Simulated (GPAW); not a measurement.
## Cost against accuracy in the optics of InTe

Settings are changed, step by step, from a base run on InTe.

Program: GPAW 26.7.0. Level of theory: DFT, PBE, plane-wave PAW (GPAW data sets), scalar-relativistic, RPA, optical limit. Results are calculated unless marked as measured.

### Step 1. Set-up

Symmetry: Pm-3m, No. 221, cubic system. The conventional cell has a = 3.610 Å, b = 3.610 Å, c = 3.610 Å, α = 90.00°, β = 90.00°, γ = 90.00°. Te has 8 In at 3.13 Å nearest. Nearest to In lie 8 Te at 3.13 Å. Farther neighbours and most contacts between anions are not listed.

Structure file:

```
Te In
1.0
     3.61000    0.00000    0.00000
     0.00000    3.61000    0.00000
     0.00000    0.00000    3.61000
Te In
1 1
Direct
  0.50000 0.50000 0.50000
  0.00000 0.00000 0.00000
```

### Step 2. Bands for the response

The response needs many more empty bands than the density does.

This step: DFT, PBE, plane-wave PAW (GPAW data sets), scalar-relativistic, bands at fixed density (GPAW 26.7.0).

Contents of nscf.py:

```python
from ase.dft.bandgap import bandgap
from gpaw import GPAW, FermiDirac

calc = GPAW('gs.gpw').fixed_density(kpts={'size': (12, 12, 12), 'gamma': True}, nbands=30, convergence={'bands': 24},
                                    occupations=FermiDirac(0.05), txt='nscf.txt')
print('gap (eV)', bandgap(calc, output=None)[0])
print('direct gap (eV)', bandgap(calc, direct=True, output=None)[0])
calc.write('full.gpw', mode='all')
```

On the command line:

```console
$ OMP_NUM_THREADS=1 python nscf.py
```

Numbers of over 12 decimals in the logs are rounded to 6 here.

The log of the run:

```text
Diagonalizing LCAO Hamiltonian
Converting LCAO to pw mode
convergence criteria:
- Maximum integral of absolute [eigenst]ate change: 4e-08 eV^2 / valence electron
maximum number of iterations: 150

SCF iterations
|iter     |      energy | eigst |  dens |
|iter:   1||             | +2.92 |       |
|iter:   2||             | +1.13 |       |
|iter:   3||             | -0.49 |       |
[...]
|iter:   8||             | -6.17 |       |
|iter:   9||             | -7.02 |       |
|iter:  10||             | -7.83c|       |
SCF steps: 10
  __  _  _
 | _ |_)|_||  |
 |__||  | ||/\| - 26.7.0

Versions:
  Python: 3.12.14
  ASE:    3.29.0
  Numpy:  2.5.5
  Scipy:  1.18.1
  Libxc:  7.0.0

Input parameters:
  mode=PW(ecut=450.000000),
  convergence={'bands': 24},
  gpts=array([18, 18, 18]),
  kpts=MonkhorstPack(size=(12, 12, 12), gamma=True),
  maxiter=150,
  nbands=30,
  occupations=Occupations(name='fermi-dirac', width=0.05, fixmagmom=False),
  parallel={},
  xc=XC(name='PBE')

--- standard output ---
gap (eV) 0.0
direct gap (eV) 0.0
```

Run time: 44 s. Hardware: 1 thread of Arm Neoverse V1, shared host; peak memory 0.19 GiB.

### Step 3. Dielectric function, RPA

Local fields let the induced charge screen the field inside the cell, which as a rule lowers ε, most along directions where the density is uneven.

This step: DFT, PBE, plane-wave PAW (GPAW data sets), scalar-relativistic, RPA, optical limit (GPAW 26.7.0).

Contents of df.py:

```python
from gpaw.response.df import DielectricFunction

df = DielectricFunction('full.gpw', frequencies={'type': 'nonlinear', 'domega0': 0.03, 'omega2': 8},
                        ecut=50,
                        eta=0.2,
                        nbands=24,
                        rate=0.03,
                        txt='df.txt')
for direction in ['x']:
    df.get_dielectric_function(xc='RPA', direction=direction, filename=f'df_{direction}.csv')
```

On the command line:

```console
$ OMP_NUM_THREADS=1 python df.py
```

The log of the run:

```text
Using integrator: PointIntegrator
NonLinearFrequencyDescriptor(from 0.000 to 37.002 eV, 424 points)
Nonperiodic BCs:  [False False False]
Using integrator: PointIntegrator
NonLinearFrequencyDescriptor(from 0.000 to 37.002 eV, 424 points)
Nonperiodic BCs:  [False False False]
Using integrator: PointIntegrator

Calculating chi0 body with:
    Ground state adapter containing:
    Number of spins: 1
    Number of kpoints: 1728
    Number of irreducible kpoints: 84
    Number of completely occupied states: 7
    Number of partially occupied states: 13

[...]
Integral kind: spectral function wings

Calculating drude chi0 with:
    Number of frequency points:424
    Plasma frequency decay rate: 0.03 eV

    Ground state adapter containing:
    Number of spins: 1
    Number of kpoints: 1728
    Number of irreducible kpoints: 84
    Number of completely occupied states: 7
    Number of partially occupied states: 13

Symmetries of q_c:
    Direct symmetries (Uq -> q): 48
    Indirect symmetries (TUq -> q): 0
In total 48 allowed symmetries.

84 groups of equivalent kpoints. 95.138889% reduction.

Integral kind: intraband
Plasma frequency:
[[10.32-0.j  0.  -0.j  0.  +0.j]
 [ 0.  -0.j 10.32-0.j  0.  +0.j]
 [ 0.  +0.j  0.  +0.j 10.32-0.j]]
```

The job ended after 11 s (1 thread; peak memory 0.24 GiB).

Sum at mesh points, not converged in k. Table of Im ε, E ∥ x by photon energy; read off at these points:

```tsv
photon energy (eV)	Im ε, E ∥ x
0.50	56.4
1.00	14.3
1.50	18.4
2.00	25.6
2.50	17.2
2.86	20.0
3.00	18.8
3.50	14.0
4.00	11.4
4.50	10.3
5.00	6.76
5.50	5.99
6.00	4.21
6.50	3.82
7.00	3.17
7.50	2.42
8.00	1.97
8.50	1.52
9.00	1.15
9.50	1.12
10.00	1.18
10.50	0.912
11.00	0.574
11.50	0.497
12.00	0.583
12.50	0.701
13.00	0.557
13.50	0.486
14.00	0.522
14.50	0.491
```

### Step 4. Broadening, 0.5 eV

Only the lines' width or shape changes, not the transitions.

Changes to df.py since step 3:

```diff
@@ -4,3 +4,3 @@
                         ecut=50,
-                        eta=0.2,
+                        eta=0.5,
                         nbands=24,
```

On the command line:

```console
$ OMP_NUM_THREADS=1 python df.py
```

The log of the run:

```text
Using integrator: PointIntegrator
NonLinearFrequencyDescriptor(from 0.000 to 37.002 eV, 424 points)
Nonperiodic BCs:  [False False False]
Using integrator: PointIntegrator
NonLinearFrequencyDescriptor(from 0.000 to 37.002 eV, 424 points)
Nonperiodic BCs:  [False False False]
Using integrator: PointIntegrator

Calculating chi0 body with:
    Ground state adapter containing:
    Number of spins: 1
    Number of kpoints: 1728
    Number of irreducible kpoints: 84
    Number of completely occupied states: 7
    Number of partially occupied states: 13

[...]
Integral kind: spectral function wings

Calculating drude chi0 with:
    Number of frequency points:424
    Plasma frequency decay rate: 0.03 eV

    Ground state adapter containing:
    Number of spins: 1
    Number of kpoints: 1728
    Number of irreducible kpoints: 84
    Number of completely occupied states: 7
    Number of partially occupied states: 13

Symmetries of q_c:
    Direct symmetries (Uq -> q): 48
    Indirect symmetries (TUq -> q): 0
In total 48 allowed symmetries.

84 groups of equivalent kpoints. 95.138889% reduction.

Integral kind: intraband
Plasma frequency:
[[10.32-0.j  0.  -0.j  0.  +0.j]
 [ 0.  -0.j 10.32-0.j  0.  +0.j]
 [ 0.  +0.j  0.  +0.j 10.32-0.j]]
```

Wall time 11 s (1 thread); peak memory 0.24 GiB.

The runs together. Table of Im ε by photon energy; read off at these points:

```tsv
photon energy (eV)	base run	broadening, 0.5 eV
0.50	56.4	55.5
1.00	14.3	14.9
1.50	18.4	16.0
2.00	25.6	18.9
2.50	17.2	16.9
2.86	20.0	16.3
3.00	18.8	15.9
3.50	14.0	13.4
4.00	11.4	11.1
4.50	10.3	9.19
5.00	6.76	7.13
5.50	5.99	5.89
6.00	4.21	4.65
6.50	3.82	3.88
7.00	3.17	3.26
7.50	2.42	2.61
8.00	1.97	2.11
8.50	1.52	1.67
9.00	1.15	1.41
9.50	1.12	1.28
10.00	1.18	1.17
10.50	0.912	0.962
11.00	0.574	0.747
11.50	0.497	0.653
12.00	0.583	0.662
12.50	0.701	0.686
13.00	0.557	0.621
13.50	0.486	0.557
14.00	0.522	0.544
14.50	0.491	0.517
```

### Step 5. Carrier damping, 0.4 eV

The Drude term's damping is changed.

Changes to df.py since step 4:

```diff
@@ -4,5 +4,5 @@
                         ecut=50,
-                        eta=0.5,
+                        eta=0.2,
                         nbands=24,
-                        rate=0.03,
+                        rate=0.4,
                         txt='df.txt')
```

On the command line:

```console
$ OMP_NUM_THREADS=1 python df.py
```

The log of the run:

```text
Using integrator: PointIntegrator
NonLinearFrequencyDescriptor(from 0.000 to 37.002 eV, 424 points)
Nonperiodic BCs:  [False False False]
Using integrator: PointIntegrator
NonLinearFrequencyDescriptor(from 0.000 to 37.002 eV, 424 points)
Nonperiodic BCs:  [False False False]
Using integrator: PointIntegrator

Calculating chi0 body with:
    Ground state adapter containing:
    Number of spins: 1
    Number of kpoints: 1728
    Number of irreducible kpoints: 84
    Number of completely occupied states: 7
    Number of partially occupied states: 13

[...]
Integral kind: spectral function wings

Calculating drude chi0 with:
    Number of frequency points:424
    Plasma frequency decay rate: 0.4 eV

    Ground state adapter containing:
    Number of spins: 1
    Number of kpoints: 1728
    Number of irreducible kpoints: 84
    Number of completely occupied states: 7
    Number of partially occupied states: 13

Symmetries of q_c:
    Direct symmetries (Uq -> q): 48
    Indirect symmetries (TUq -> q): 0
In total 48 allowed symmetries.

84 groups of equivalent kpoints. 95.138889% reduction.

Integral kind: intraband
Plasma frequency:
[[10.32-0.j  0.  -0.j  0.  +0.j]
 [ 0.  -0.j 10.32-0.j  0.  +0.j]
 [ 0.  +0.j  0.  +0.j 10.32-0.j]]
```

Wall time 11 s (1 thread); peak memory 0.24 GiB.

The runs together. Im ε against photon energy; read off at these points:

```tsv
photon energy (eV)	base run	carrier damping, 0.4 eV
0.50	56.4	-
1.00	14.3	-
1.50	18.4	38.6
2.00	25.6	34.7
2.50	17.2	21.9
2.86	20.0	23.2
3.00	18.8	21.6
3.50	14.0	15.8
4.00	11.4	12.6
4.50	10.3	11.1
5.00	6.76	7.38
5.50	5.99	6.46
6.00	4.21	4.57
6.50	3.82	4.11
7.00	3.17	3.39
7.50	2.42	2.61
8.00	1.97	2.12
8.50	1.52	1.65
9.00	1.15	1.26
9.50	1.12	1.21
10.00	1.18	1.26
10.50	0.912	0.980
11.00	0.574	0.633
11.50	0.497	0.549
12.00	0.583	0.629
12.50	0.701	0.742
13.00	0.557	0.593
13.50	0.486	0.518
14.00	0.522	0.551
14.50	0.491	0.516
```

### Step 6. Coarser mesh, 8×8×8

A change of the response mesh tests the sum over the zone.

This step: DFT, PBE, plane-wave PAW (GPAW data sets), scalar-relativistic, bands at fixed density (GPAW 26.7.0).

Changes to nscf.py since step 2:

```diff
@@ -3,3 +3,3 @@
 
-calc = GPAW('gs.gpw').fixed_density(kpts={'size': (12, 12, 12), 'gamma': True}, nbands=30, convergence={'bands': 24},
+calc = GPAW('gs.gpw').fixed_density(kpts={'size': (8, 8, 8), 'gamma': True}, nbands=30, convergence={'bands': 24},
                                     occupations=FermiDirac(0.05), txt='nscf.txt')
```

On the command line:

```console
$ OMP_NUM_THREADS=1 python nscf.py
```

The log of the run:

```text
Diagonalizing LCAO Hamiltonian
Converting LCAO to pw mode
convergence criteria:
- Maximum integral of absolute [eigenst]ate change: 4e-08 eV^2 / valence electron
maximum number of iterations: 150

SCF iterations
|iter     |      energy | eigst |  dens |
|iter:   1||             | +2.93 |       |
|iter:   2||             | +1.11 |       |
|iter:   3||             | -0.52 |       |
[...]
|iter:   8||             | -5.82 |       |
|iter:   9||             | -6.63 |       |
|iter:  10||             | -7.46c|       |
SCF steps: 10
  __  _  _
 | _ |_)|_||  |
 |__||  | ||/\| - 26.7.0

Versions:
  Python: 3.12.14
  ASE:    3.29.0
  Numpy:  2.5.5
  Scipy:  1.18.1
  Libxc:  7.0.0

Input parameters:
  mode=PW(ecut=450.000000),
  convergence={'bands': 24},
  gpts=array([18, 18, 18]),
  kpts=MonkhorstPack(size=(8, 8, 8), gamma=True),
  maxiter=150,
  nbands=30,
  occupations=Occupations(name='fermi-dirac', width=0.05, fixmagmom=False),
  parallel={},
  xc=XC(name='PBE')

--- standard output ---
gap (eV) 0.0
direct gap (eV) 0.0
```

Run time: 20 s. Hardware: 1 thread; peak memory 0.16 GiB.

### Step 7. Dielectric function on the coarser mesh, 8×8×8

The spectrum is a sum over the zone, so the mesh is the first thing to converge.

This step: DFT, PBE, plane-wave PAW (GPAW data sets), scalar-relativistic, RPA, optical limit (GPAW 26.7.0).

Changes to df.py since step 5:

```diff
@@ -6,3 +6,3 @@
                         nbands=24,
-                        rate=0.4,
+                        rate=0.03,
                         txt='df.txt')
```

On the command line:

```console
$ OMP_NUM_THREADS=1 python df.py
```

The log of the run:

```text
Using integrator: PointIntegrator
NonLinearFrequencyDescriptor(from 0.000 to 36.748 eV, 423 points)
Nonperiodic BCs:  [False False False]
Using integrator: PointIntegrator
NonLinearFrequencyDescriptor(from 0.000 to 36.748 eV, 423 points)
Nonperiodic BCs:  [False False False]
Using integrator: PointIntegrator

Calculating chi0 body with:
    Ground state adapter containing:
    Number of spins: 1
    Number of kpoints: 512
    Number of irreducible kpoints: 35
    Number of completely occupied states: 7
    Number of partially occupied states: 13

[...]
Integral kind: spectral function wings

Calculating drude chi0 with:
    Number of frequency points:423
    Plasma frequency decay rate: 0.03 eV

    Ground state adapter containing:
    Number of spins: 1
    Number of kpoints: 512
    Number of irreducible kpoints: 35
    Number of completely occupied states: 7
    Number of partially occupied states: 13

Symmetries of q_c:
    Direct symmetries (Uq -> q): 48
    Indirect symmetries (TUq -> q): 0
In total 48 allowed symmetries.

35 groups of equivalent kpoints. 93.1640625% reduction.

Integral kind: intraband
Plasma frequency:
[[4.74+0.j 0.  +0.j 0.  +0.j]
 [0.  -0.j 4.74+0.j 0.  +0.j]
 [0.  +0.j 0.  +0.j 4.74+0.j]]
```

Wall time 6.1 s (1 thread); peak memory 0.23 GiB.

The sum runs over mesh points 0.22 Å⁻¹ apart with no interpolation, so peaks are partly noise of the mesh, and the Drude plasma energy, a sum over the Fermi surface, isn't converged.

The runs together. The Im ε by photon energy; read off at these points:

```tsv
photon energy (eV)	base run	dielectric function on the coarser mesh, 8×8×8
0.50	56.4	37.0
1.00	14.3	14.0
1.50	18.4	21.7
2.00	25.6	37.0
2.10	25.4	39.6
2.50	17.2	14.5
2.86	20.0	15.6
3.00	18.8	20.2
3.26	17.0	21.9
3.50	14.0	16.9
4.00	11.4	10.4
4.50	10.3	7.04
5.00	6.76	7.02
5.50	5.99	6.72
6.00	4.21	5.04
6.50	3.82	3.09
7.00	3.17	2.14
7.50	2.42	2.14
8.00	1.97	2.89
8.50	1.52	1.91
9.00	1.15	1.47
9.50	1.12	1.30
10.00	1.18	0.660
10.50	0.912	0.569
11.00	0.574	0.576
11.50	0.497	0.647
12.00	0.583	0.581
12.50	0.701	0.640
13.00	0.557	0.504
13.50	0.486	0.565
14.00	0.522	0.624
14.50	0.491	0.528
```

### Step 8. Outcome

What this shows: The carriers' damping of 0.03 eV is typed, not computed; it shapes the response at the lowest energies. Spin-orbit coupling is left out although heavy atoms are present. GPAW's carrier term has the form −ωp²/(ω + i·rate)², which damps like twice the rate and fails at low energy, so the curves leave the lowest energies out. In the base run the sum runs over mesh points 0.15 Å⁻¹ apart with no interpolation, so peaks are partly noise of the mesh, and the Drude plasma energy, a sum over the Fermi surface, isn't converged.

[Machine, clock and banner lines and Python warnings are left out of the logs.]

[Logs are printed without paths, hosts, clocks, repeated set-up lines and the standing remarks that a program may print on its own settings, such as how far it seeks lower states.]

[Hosts, paths, dates, database ids (printed as entryN), source tags and the programs' standing remarks are cut or masked in the printed files.]
